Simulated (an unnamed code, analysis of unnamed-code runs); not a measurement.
# Vibrations at V_B in MgB2C2 (Pnnm)

Aim: the vibrational modes that V_B brings to MgB2C2 (Pnnm) at charge −1. Model: a cell of 60 host atoms with 1 B taken out, relaxed beforehand.

Method: plane-wave PAW DFT, PBEsol; finite-displacement force constants among the atoms nearest to a defect, the others at rest; PAW set soft_1, in the unnamed code.

## 1. The structure

The cell holds 59 atoms: 12 Mg, 23 B and 24 C. Cell: a = 8.528 Å, b = 8.528 Å, c = 8.298 Å, α = 90.0°, β = 90.0°, γ = 65.6°. It derives from MgB2C2 (space group Pnnm). Nearest the centre at fractional (0.307, 0.423, 0.500): Mg21 at 1.19 Å, C34 at 1.63 Å, C36 at 1.80 Å, C56 at 1.81 Å, Mg24 at 2.27 Å, Mg43 at 2.28 Å, B31 at 2.65 Å, B51 at 2.65 Å. The cell carries charge −1.

The cell's shortest repeat is 8.3 Å.

## 2. Vibrational modes, charge −1, moment 2

Displacing only the atoms next to the defect is far cheaper than the whole cell and serves for modes that stay there; each atom costs up to six self-consistent solves.

The 8 atoms nearest to the defect's starting centre are displaced in turn, the others stay at rest.

phon.qm1_M2/input.yaml reads:

```yaml
crystal:
  lattice:
    - [4.61713647, 7.17054466, 0.0]
    - [-4.61713647, 7.17054466, 0.0]
    - [0.0, 0.0, 8.29776874]
  atoms:
    - { symbol: Mg, position: [-0.01782622977, 0.5187854956, 0.17860466542] }
    - { symbol: Mg, position: [0.50185355768, -0.00592251852, 0.16722147389] }
    - { symbol: Mg, position: [-0.0001824399, 0.00594372679, 0.00069463384] }
    - { symbol: Mg, position: [0.49661260416, 0.49791329695, 0.00069140115] }
    - { symbol: B, position: [0.29746049756, 0.42811444105, 0.16372878443] }
    - { symbol: B, position: [0.80228484667, 0.93201900708, 0.16693157692] }
    - { symbol: B, position: [0.19723976836, 0.07590303606, 0.16707896942] }
    - { symbol: B, position: [0.6886548624, 0.5664716694, 0.16888336712] }
    - { symbol: B, position: [0.42191339809, 0.80221891633, 0.00069052632] }
    - { symbol: B, position: [0.9289384226, 0.30823671613, 0.00068727997] }
    - { symbol: B, position: [0.06984473043, 0.70226802843, 0.00069179574] }
    - { symbol: B, position: [0.56522597574, 0.19473595717, 0.00070013414] }
    - { symbol: C, position: [0.00711929725, 0.22074654969, 0.16771959591] }
    - { symbol: C, position: [0.49703823497, 0.71319509565, 0.16701272446] }
    - { symbol: C, position: [0.48647197775, 0.28128016753, 0.16581763005] }
    - { symbol: C, position: [0.99398553826, 0.79293942254, 0.16679440523] }
    - { symbol: C, position: [0.20613803815, 0.51092952978, 0.00069810899] }
    - { symbol: C, position: [0.71357845098, 0.00588928859, 0.00069140065] }
    - { symbol: C, position: [0.28457423556, 0.99724006325, 0.00068225525] }
    - { symbol: C, position: [0.77846844318, 0.49505623985, 0.00069242513] }
    - { symbol: Mg, position: [0.21267350372, 0.35115371968, 0.50072177417] }
    - { symbol: Mg, position: [0.51408971964, -0.01945650489, 0.50069174148] }
    - { symbol: Mg, position: [-0.00331103252, 0.00868487399, 0.33355969232] }
    - { symbol: Mg, position: [0.47811421809, 0.50206826345, 0.3399856693] }
    - { symbol: B, position: [0.80758604409, 0.93152055825, 0.50069113165] }
    - { symbol: B, position: [0.19867179998, 0.06855712824, 0.50067634659] }
    - { symbol: B, position: [0.69628118683, 0.56593611142, 0.50069030172] }
    - { symbol: B, position: [0.42515211966, 0.80084025904, 0.33376958148] }
    - { symbol: B, position: [0.92995120218, 0.31100612957, 0.33529459019] }
    - { symbol: B, position: [0.07208751868, 0.70460596207, 0.33647519501] }
    - { symbol: B, position: [0.56714593993, 0.19675108305, 0.33351874833] }
    - { symbol: C, position: [0.01289760024, 0.22271405394, 0.50068655135] }
    - { symbol: C, position: [0.50077823011, 0.71313597025, 0.50068679681] }
    - { symbol: C, position: [0.50459463589, 0.27789589971, 0.50069902094] }
    - { symbol: C, position: [0.9967166387, 0.7950588655, 0.50069303721] }
    - { symbol: C, position: [0.20586460397, 0.52244585648, 0.31465878155] }
    - { symbol: C, position: [0.71543184006, 0.00690181797, 0.33363029624] }
    - { symbol: C, position: [0.28561393076, 0.99536169197, 0.33346686025] }
    - { symbol: C, position: [0.77527983942, 0.49161487308, 0.33362578229] }
    - { symbol: Mg, position: [-0.01783607091, 0.51878412739, 0.82277069352] }
    - { symbol: Mg, position: [0.50186618273, -0.00593179349, 0.83416207707] }
    - { symbol: Mg, position: [-0.00328887844, 0.00868026318, 0.66782494659] }
    - { symbol: Mg, position: [0.47809149025, 0.50208711324, 0.66140936369] }
    - { symbol: B, position: [0.29746464994, 0.42810756128, 0.83767463026] }
    - { symbol: B, position: [0.80229293528, 0.93203083398, 0.83445252678] }
    - { symbol: B, position: [0.19724703261, 0.07590691693, 0.83428335968] }
    - { symbol: B, position: [0.68865457449, 0.56647786518, 0.8325034526] }
    - { symbol: B, position: [0.42515994922, 0.80085853134, 0.66760078088] }
    - { symbol: B, position: [0.92995141377, 0.31100351372, 0.66607736885] }
    - { symbol: B, position: [0.07208548443, 0.70460312385, 0.66490643696] }
    - { symbol: B, position: [0.56715599431, 0.19675806764, 0.66788171378] }
    - { symbol: C, position: [0.00712151776, 0.22074858446, 0.83365865805] }
    - { symbol: C, position: [0.49703966097, 0.71320784534, 0.83435972523] }
    - { symbol: C, position: [0.48647371351, 0.28127870345, 0.83557925833] }
    - { symbol: C, position: [0.99399126476, 0.79294413909, 0.83458953746] }
    - { symbol: C, position: [0.20586498946, 0.52244655511, 0.68674871667] }
    - { symbol: C, position: [0.71544526233, 0.00691634748, 0.66775223127] }
    - { symbol: C, position: [0.28562276051, 0.99538446973, 0.66789144924] }
    - { symbol: C, position: [0.77526762932, 0.49160914685, 0.66775617176] }
  host:
    repeats: [1, 1, 3]
    atoms:
      - { symbol: Mg, position: [0.0, 0.5, 0.5] }
      - { symbol: Mg, position: [0.5, 0.0, 0.5] }
      # ... 18 more atoms of the perfect host
total_charge: -1
basis:
  ecutwfc: 420
  xc_grid: 2
hamiltonian:
  xc: pbesol
  pseudopotentials: { kind: paw, paw: { folder: soft_1 }, xc_functional: pbe }
kpoints:
  mp_grid: { grid: [1, 1, 1] }
magnetization:
  spin_polarized: true
  initial_magnetization: 2
  spin_locking: { lock_magnetization: hard }
scf:
  occupations: { method: fermi_dirac, width: 0.01 }
  max_iter: 100
output: {}
checkpoint:
  read: "../qm1_M2.relax_smeared.run"
  write: "../phon.qm1_M2.run"
  compress: false
  write_wavefunctions: false
  write_every: 100000
phonons:
  supercell: [1, 1, 1]
  displaced_sites: [20, 23, 30, 33, 35, 42, 50, 55]
```

The run is started by

```
> dft run input.yaml --threads 4 --pin off --max-ram 7536MiB --backend cpu --events-out ev --progress --plain --runs-dir out
```

Numbers of over 12 decimals in the logs are rounded to 6 here.

Output:

```text
[... repeated set-up lines and file paths are left out, and long positions are rounded to six places ...]
Engine: dft, aarch64-unknown-linux-gnu
Pseudopotentials: kind: paw
Pseudopotential: Mg, paw, valence charge 10, recommended cutoff 420 eV (normal), soft_1/Mg.paw
Pseudopotential: B, paw, valence charge 3, recommended cutoff 420 eV (normal), soft_1/B.paw
Pseudopotential: C, paw, valence charge 4, recommended cutoff 420 eV (normal), soft_1/C.paw
Functional definition: PBEsol
  exchange = pbesol_x
  correlation = pbesol_c
Crystal: 59 atoms, lattice volume = 549.435 Å³
Basis set: ecut = 420 eV, 10723 PW (Γ), exchange–correlation on 120×120×120 points (8 copies of the dense FFT grid, shifted against one another)
Bands: 203, of which v1, the nominal top of the filled ones, is band 143 counted from 1 (142 counted from 0)
Symmetry: 1 space group operations
k-points: 1
Non-local potential: Mg, projectors of the file, l = 0: 3, l = 1: 2, l = 2: 1
Non-local potential: B, projectors of the file, l = 0: 2, l = 1: 2, l = 2: 1
Non-local potential: C, projectors of the file, l = 0: 2, l = 1: 2, l = 2: 1
PAW form: soft (Blöchl's): semilocal exchange-correlation on the pseudo side does not see the compensation charge
PAW frozen core: Mg, regenerated for the run's functional, and the local potential with it (the file was generated under x = pbe(κ = 0.804, μ = 0.219515), c = pbe(β = 0.066725))
PAW frozen core: B, regenerated for the run's functional, and the local potential with it (the file was generated under x = pbe(κ = 0.804, μ = 0.219515), c = pbe(β = 0.066725))
PAW frozen core: C, regenerated for the run's functional, and the local potential with it (the file was generated under x = pbe(κ = 0.804, μ = 0.219515), c = pbe(β = 0.066725))
PAW one-centre angular grid: Mg, 110 points (default); XC on 64 Gauss nodes
PAW one-centre angular grid: B, 110 points (default); XC on 64 Gauss nodes
PAW one-centre angular grid: C, 110 points (default); XC on 64 Gauss nodes
Initial density: read from a saved state, or passed on in memory by an earlier SCF of this step, an earlier step, the calling program or the single point that the run made first
Starting moments: Σ|m| = 2 μB on 59 of 59 sites; this step starts from the density that it was given
Initial wavefunctions: those read from a saved state, or passed on in memory by an earlier step or the calling program
Functional: x = pbesol(κ = 0.804, μ = 0.123457), c = pbesol(β = 0.046)
iter 1 solved again at ethr=1.44e-11 eV; its pass at ethr=3.10e-3 eV (dr2=4.13e-8 eV) is discarded
SCF iter   1: F=—  HF=-32372.892798 eV  |F-HF|=—  |Δ(HF+E_count)|=         —  Δρ=1.28e-6 (↑1.10e-6 ↓1.28e-6)  dr2=4.12e-8  dr2_m=7.63e-10  M=2.000 μB ∫|m|=2.188 μB  β_m=0.30  ethr=1.44e-11  ⟨swp⟩=2.0  Hψ=1140  notcnv=0
preconditioner: auto → Resta (q_TF=auto, 2.447 Å⁻¹)  ε∞=4.2  [insulator: Δε(μ)=0.953 eV  Ē_g=12.145 eV  σ=0.010 eV  W_gap=1.00  n_scr=148 (ndim 8)  ℏωp=21.8 eV  f_vac=0.004  D(μ)=0.00/eV (n_scr^D=0)  ε∞_Penn≈4.2]
spin=Collinear: Resta preconditioning applied to the charge; magnetization (m = ρ↑ − ρ↓) channel mixes plain (no charge-response kernel on spin).
SCF iter   2: F=—  HF=-32372.892798 eV  |F-HF|=—  |Δ(HF+E_count)|=  9.06e-10  Δρ=8.42e-7 (↑7.56e-7 ↓8.42e-7)  dr2=1.58e-8  dr2_m=4.02e-10  M=2.000 μB ∫|m|=2.188 μB  β_m=0.52  ethr=1.44e-11  ⟨swp⟩=1.5  Hψ=410  notcnv=0
SCF iter   3: F=—  HF=-32372.892798 eV  |F-HF|=—  |Δ(HF+E_count)|=   3.11e-9  Δρ=3.59e-7 (↑3.26e-7 ↓3.59e-7)  dr2=3.09e-9  dr2_m=6.72e-11  M=2.000 μB ∫|m|=2.188 μB  β_m=0.69  ethr=5.54e-12  ⟨swp⟩=2.0  Hψ=411  notcnv=0
SCF iter   4: F=—  HF=-32372.892798 eV  |F-HF|=—  |Δ(HF+E_count)|=   1.12e-9  Δρ=6.73e-8 (↑6.39e-8 ↓6.73e-8)  dr2=1.44e-10  dr2_m=9.88e-13  M=2.000 μB ∫|m|=2.188 μB  β_m=0.68  ethr=1.08e-12  ⟨swp⟩=2.0  Hψ=602  notcnv=0
[...]
SCF 45 converged in 4 iterations: F = -32372.892703 eV  dr2 = 3.82e-12
[...]
SCF 46 converged in 8 iterations: F = -32372.892753 eV  dr2 = 3.69e-12
[...]
SCF 47 converged in 4 iterations: F = -32372.892750 eV  dr2 = 3.12e-12
[...]
SCF 48 converged in 9 iterations: F = -32372.892690 eV  dr2 = 1.03e-12
[...]
SCF 49 converged in 4 iterations: F = -32372.892699 eV  dr2 = 5.03e-12
SCF converged after 5 iterations
Magnetization: 2.0000 μB (144.0000 up, 142.0000 down)
Absolute magnetization: 2.1873 μB (∫|ρ↑−ρ↓|, with the PAW one-centre terms)
Spin contamination: 0.0080 ħ² per cell (⟨S²⟩ above its minimum at these occupations)
Per-site moments (μB) at R_I (Å): [(0.00221741, 0.919075), (0.00050255, 0.948514), (0.00167704, 0.947563), [... 56 left out ...]
Free energy (F): -32372.892798 eV
Harris-Foulkes:  -32372.892798 eV  (|F-HF|=0.00e0)
Internal energy: -32372.892798 eV  (E = F + TS)
E sigma→0 (E₀):  -32372.892798 eV
Fermi energy:    8.557190 (↑ 8.978811, ↓ 8.078486) eV
--- Per-component energies (eV) ---
  E_band       = -3701.111873
  E_kinetic    = 4126.848215
  E_local      = -23711.393959  (includes V_loc(G=0)·N_el)
  E_nonlocal   = 3094.105718
  E_hartree    = 8122.151041
  E_xc         = -2214.626019
  E_vxc        = -2718.421384  (∫ρ·V_xc dr)
  E_paw        = -7501.189044  (= ΣΔE_a)
  E_vpaw       = -736.551676  (= ΣTr[D̂ρ^β])
  E_aug_tail   = -0.001072  (compensation charges beyond the density's cutoff)
  E_ewald      = -14290.338788
  E_core_change = 1.551110  (= ΣΔE_core)
  E_smearing   = -0.000000  (= −TS)
  E_closure    = -0.000000  (closes the sum)
  E_deformation_potential = -16.334658  (in the stress; not in F)
  Σ components = -32372.892798   (vs F -32372.892798, Δ=0.00e0)
--- Forces (eV/Å), atoms counted from 1 ---
  atom   1  Mg    -0.00027697     0.00064748     0.00006998
  atom   2  Mg    -0.00048942    -0.00004817    -0.00014198
  [... 18 atoms left out ...]
  atom  21  Mg    -0.00116150     0.00188039    -0.00138815
  [... 2 atoms left out ...]
  atom  24  Mg    -0.00097953    -0.00126603    -0.00098275
  [... 5 atoms left out ...]
  atom  30  B      0.00422896    -0.00089079    -0.00077298
  atom  31  B      0.00196768     0.00130836     0.00086334
  [... 2 atoms left out ...]
  atom  34  C     -0.00108262    -0.00228007     0.00003205
  [... 1 atom left out ...]
  atom  36  C     -0.00014811     0.00020388    -0.00467353
  [... 6 atoms left out ...]
  atom  43  Mg    -0.00072933    -0.00092282     0.00036072
  [... 6 atoms left out ...]
  atom  50  B      0.00419818    -0.00006195     0.00215496
  atom  51  B      0.00183287     0.00063063    -0.00196289
  [... 4 atoms left out ...]
  atom  56  C     -0.00091182     0.00050505     0.00420592
  [... 3 atoms left out ...]
  max |Σ_I F_I| component: 2.60e-6 eV/Å
--- Band table (eV) ---
  k-point 0 ↑: bands = ["-67.1406", "-67.1100", "-67.1065", "-67.0628", [... 195 left out ...] "16.7390", "16.7521", "16.8336", "16.9678"]
  k-point 0 ↓: bands = ["-67.1412", "-67.1099", "-67.1064", "-67.0622", [... 195 left out ...] "16.7611", "16.7762", "16.8519", "17.0007"]
--- Phonons: 48 displaced members + reference (amplitude 0.0025 Å, Σ member SCF iterations 299) ---
  symmetry images taken by strict's conditions (phonons.symmetry_images: auto; settled by no image being taken that strict refuses)
  force constants formed among 8 of 59 sites (Mg 20, Mg 23, B 30, C 33, C 35, Mg 42, B 50, C 55); the other 51 at rest. The modes move the named sites alone.
  the frequencies, the zero-point energy and the sums are of the block with the acoustic sum rule laid on its rows. Row sums over every site: 2.4e-4 eV/Å² at the most
  transpose residual: 3.1e-4 eV/Å²
  largest component of a force at the reference: 4.7e-3 eV/Å on a named site, 5.4e-3 eV/Å on a site at rest
  frequencies among the named sites at Γ of the cell (cm⁻¹): 173.74 190.07 214.95 263.58 278.75 284.82 314.51 330.08 360.93 398.58 473.56 477.02 559.20 559.96 606.67 617.44 691.71 728.16 855.82 906.10 970.43 982.35 986.42 1154.60
  unstable modes among the named sites: 0
  frequencies as built, with no sum rule (cm⁻¹): 173.74 190.07 214.95 263.58 278.75 284.83 314.52 330.09 360.94 398.58 473.56 477.02 559.20 559.96 606.67 617.44 691.71 728.16 855.82 906.10 970.43 982.35 986.42 1154.60
  zero-point energy: 0.829420 eV/cell   skipped modes (ω ≤ 0): 0
  not written: the harmonic force-constant file, the file of eigenvectors (these modes' are written with the force constants), the density of states and the dispersion, which are of every site
```

Run time: 3.7 min. Hardware: 4 threads of Arm Neoverse V1, shared host; peak memory 0.97 GiB.

Frequencies (cm⁻¹): 174, 190, 215, 264, 279, 285, 315, 330, 361, 399, 474, 477, 559, 560, 607, 617, 692, 728, 856, 906, 970, 982, 986, 1155.

The highest modes, neighbours within 0.3 cm⁻¹ together, with the atoms that hold the largest share of the mass-weighted motion:

```csv
mode (cm⁻¹),modes,mostly on,share
1155,1,C34,0.56
986,1,2 C atoms,0.93
982,1,2 B atoms,0.82
970,1,2 C atoms,1.00
906,1,2 B atoms,0.95
856,1,2 B atoms,0.99
728,1,2 C atoms,0.93
692,1,2 C atoms,0.95
617,1,2 B atoms,0.77
607,1,2 B atoms,0.74
560,1,C34,0.75
559,1,2 B atoms,0.81
```

Displacements in the mode at 1155 cm⁻¹, the longest set to 1:

| atom | x | y | z |
| --- | --- | --- | --- |
| C34 | 0.00 | 0.00 | -1.00 |
| B31 | -0.18 | 0.06 | 0.63 |
| B51 | 0.18 | -0.06 | 0.63 |
| C56 | -0.02 | 0.00 | -0.01 |
| C36 | 0.02 | 0.00 | -0.01 |
| Mg24 | 0.01 | -0.01 | 0.02 |
| Mg43 | -0.01 | 0.01 | 0.02 |

The same force constants with one atom's mass changed (harmonic; one of equivalent atoms and modes; a selection: the three modes with most weight on each atom were tried, and rows pass where the shift fits the atom's share).

| atom | mass (u) | new mass (u) | mode (cm⁻¹) | with the new mass (cm⁻¹) | old over new |
| --- | --- | --- | --- | --- | --- |
| C34 | 12.011 | 13.003 | 1155 | 1130 | 1.022 |
| C34 | 12.011 | 13.003 | 560 | 543 | 1.031 |
| C34 | 12.011 | 13.003 | 361 | 355 | 1.016 |
| C34 | 12.011 | 14.003 | 1155 | 1109 | 1.041 |
| C34 | 12.011 | 14.003 | 560 | 528 | 1.060 |
| C34 | 12.011 | 14.003 | 361 | 351 | 1.029 |
| Mg21 | 24.305 | 25.983 | 279 | 272 | 1.023 |
| Mg21 | 24.305 | 25.983 | 264 | 256 | 1.029 |
| Mg21 | 24.305 | 25.983 | 190 | 184 | 1.030 |

## 3. Results

```yaml
atoms_displaced: 8
highest_modes: 1155, 986, 982, 970 cm⁻¹
highest_mode_lies_on: C34, share 0.56
```

What this shows: The highest mode among the displaced atoms lies at 1155 cm⁻¹, with a share of 0.56 on C34. No mode lies more than 3 % above the host's highest zone-centre mode (1251 cm⁻¹, from a linear-response run of the host's unit cell, which may be at another functional or a lower cutoff, so it is good to some per cent); those near or below it would mix with host modes that the held atoms shut out, so they aren't local modes for certain. In the relaxed cell the nearest neighbours of C34 are B31 at 1.54 Å, B51 at 1.54 Å and Mg24 at 2.26 Å. Limits: harmonic modes at zero temperature, the far atoms held, one cell of 59 atoms sampled at the zone centre, and PBEsol's own bond lengths, which move frequencies by a few per cent.

[Logs are printed without paths, hosts, clocks, repeated set-up lines and the standing remarks that a program may print on its own settings, such as how far it seeks lower states.]

[Hosts, paths, dates, database ids (printed as entryN), source tags and the programs' standing remarks are cut or masked in the printed files.]

[For some hosts the program warned that the k-mesh of the response run may be too coarse for force constants and the static dielectric constant; such warnings are not shown here.]
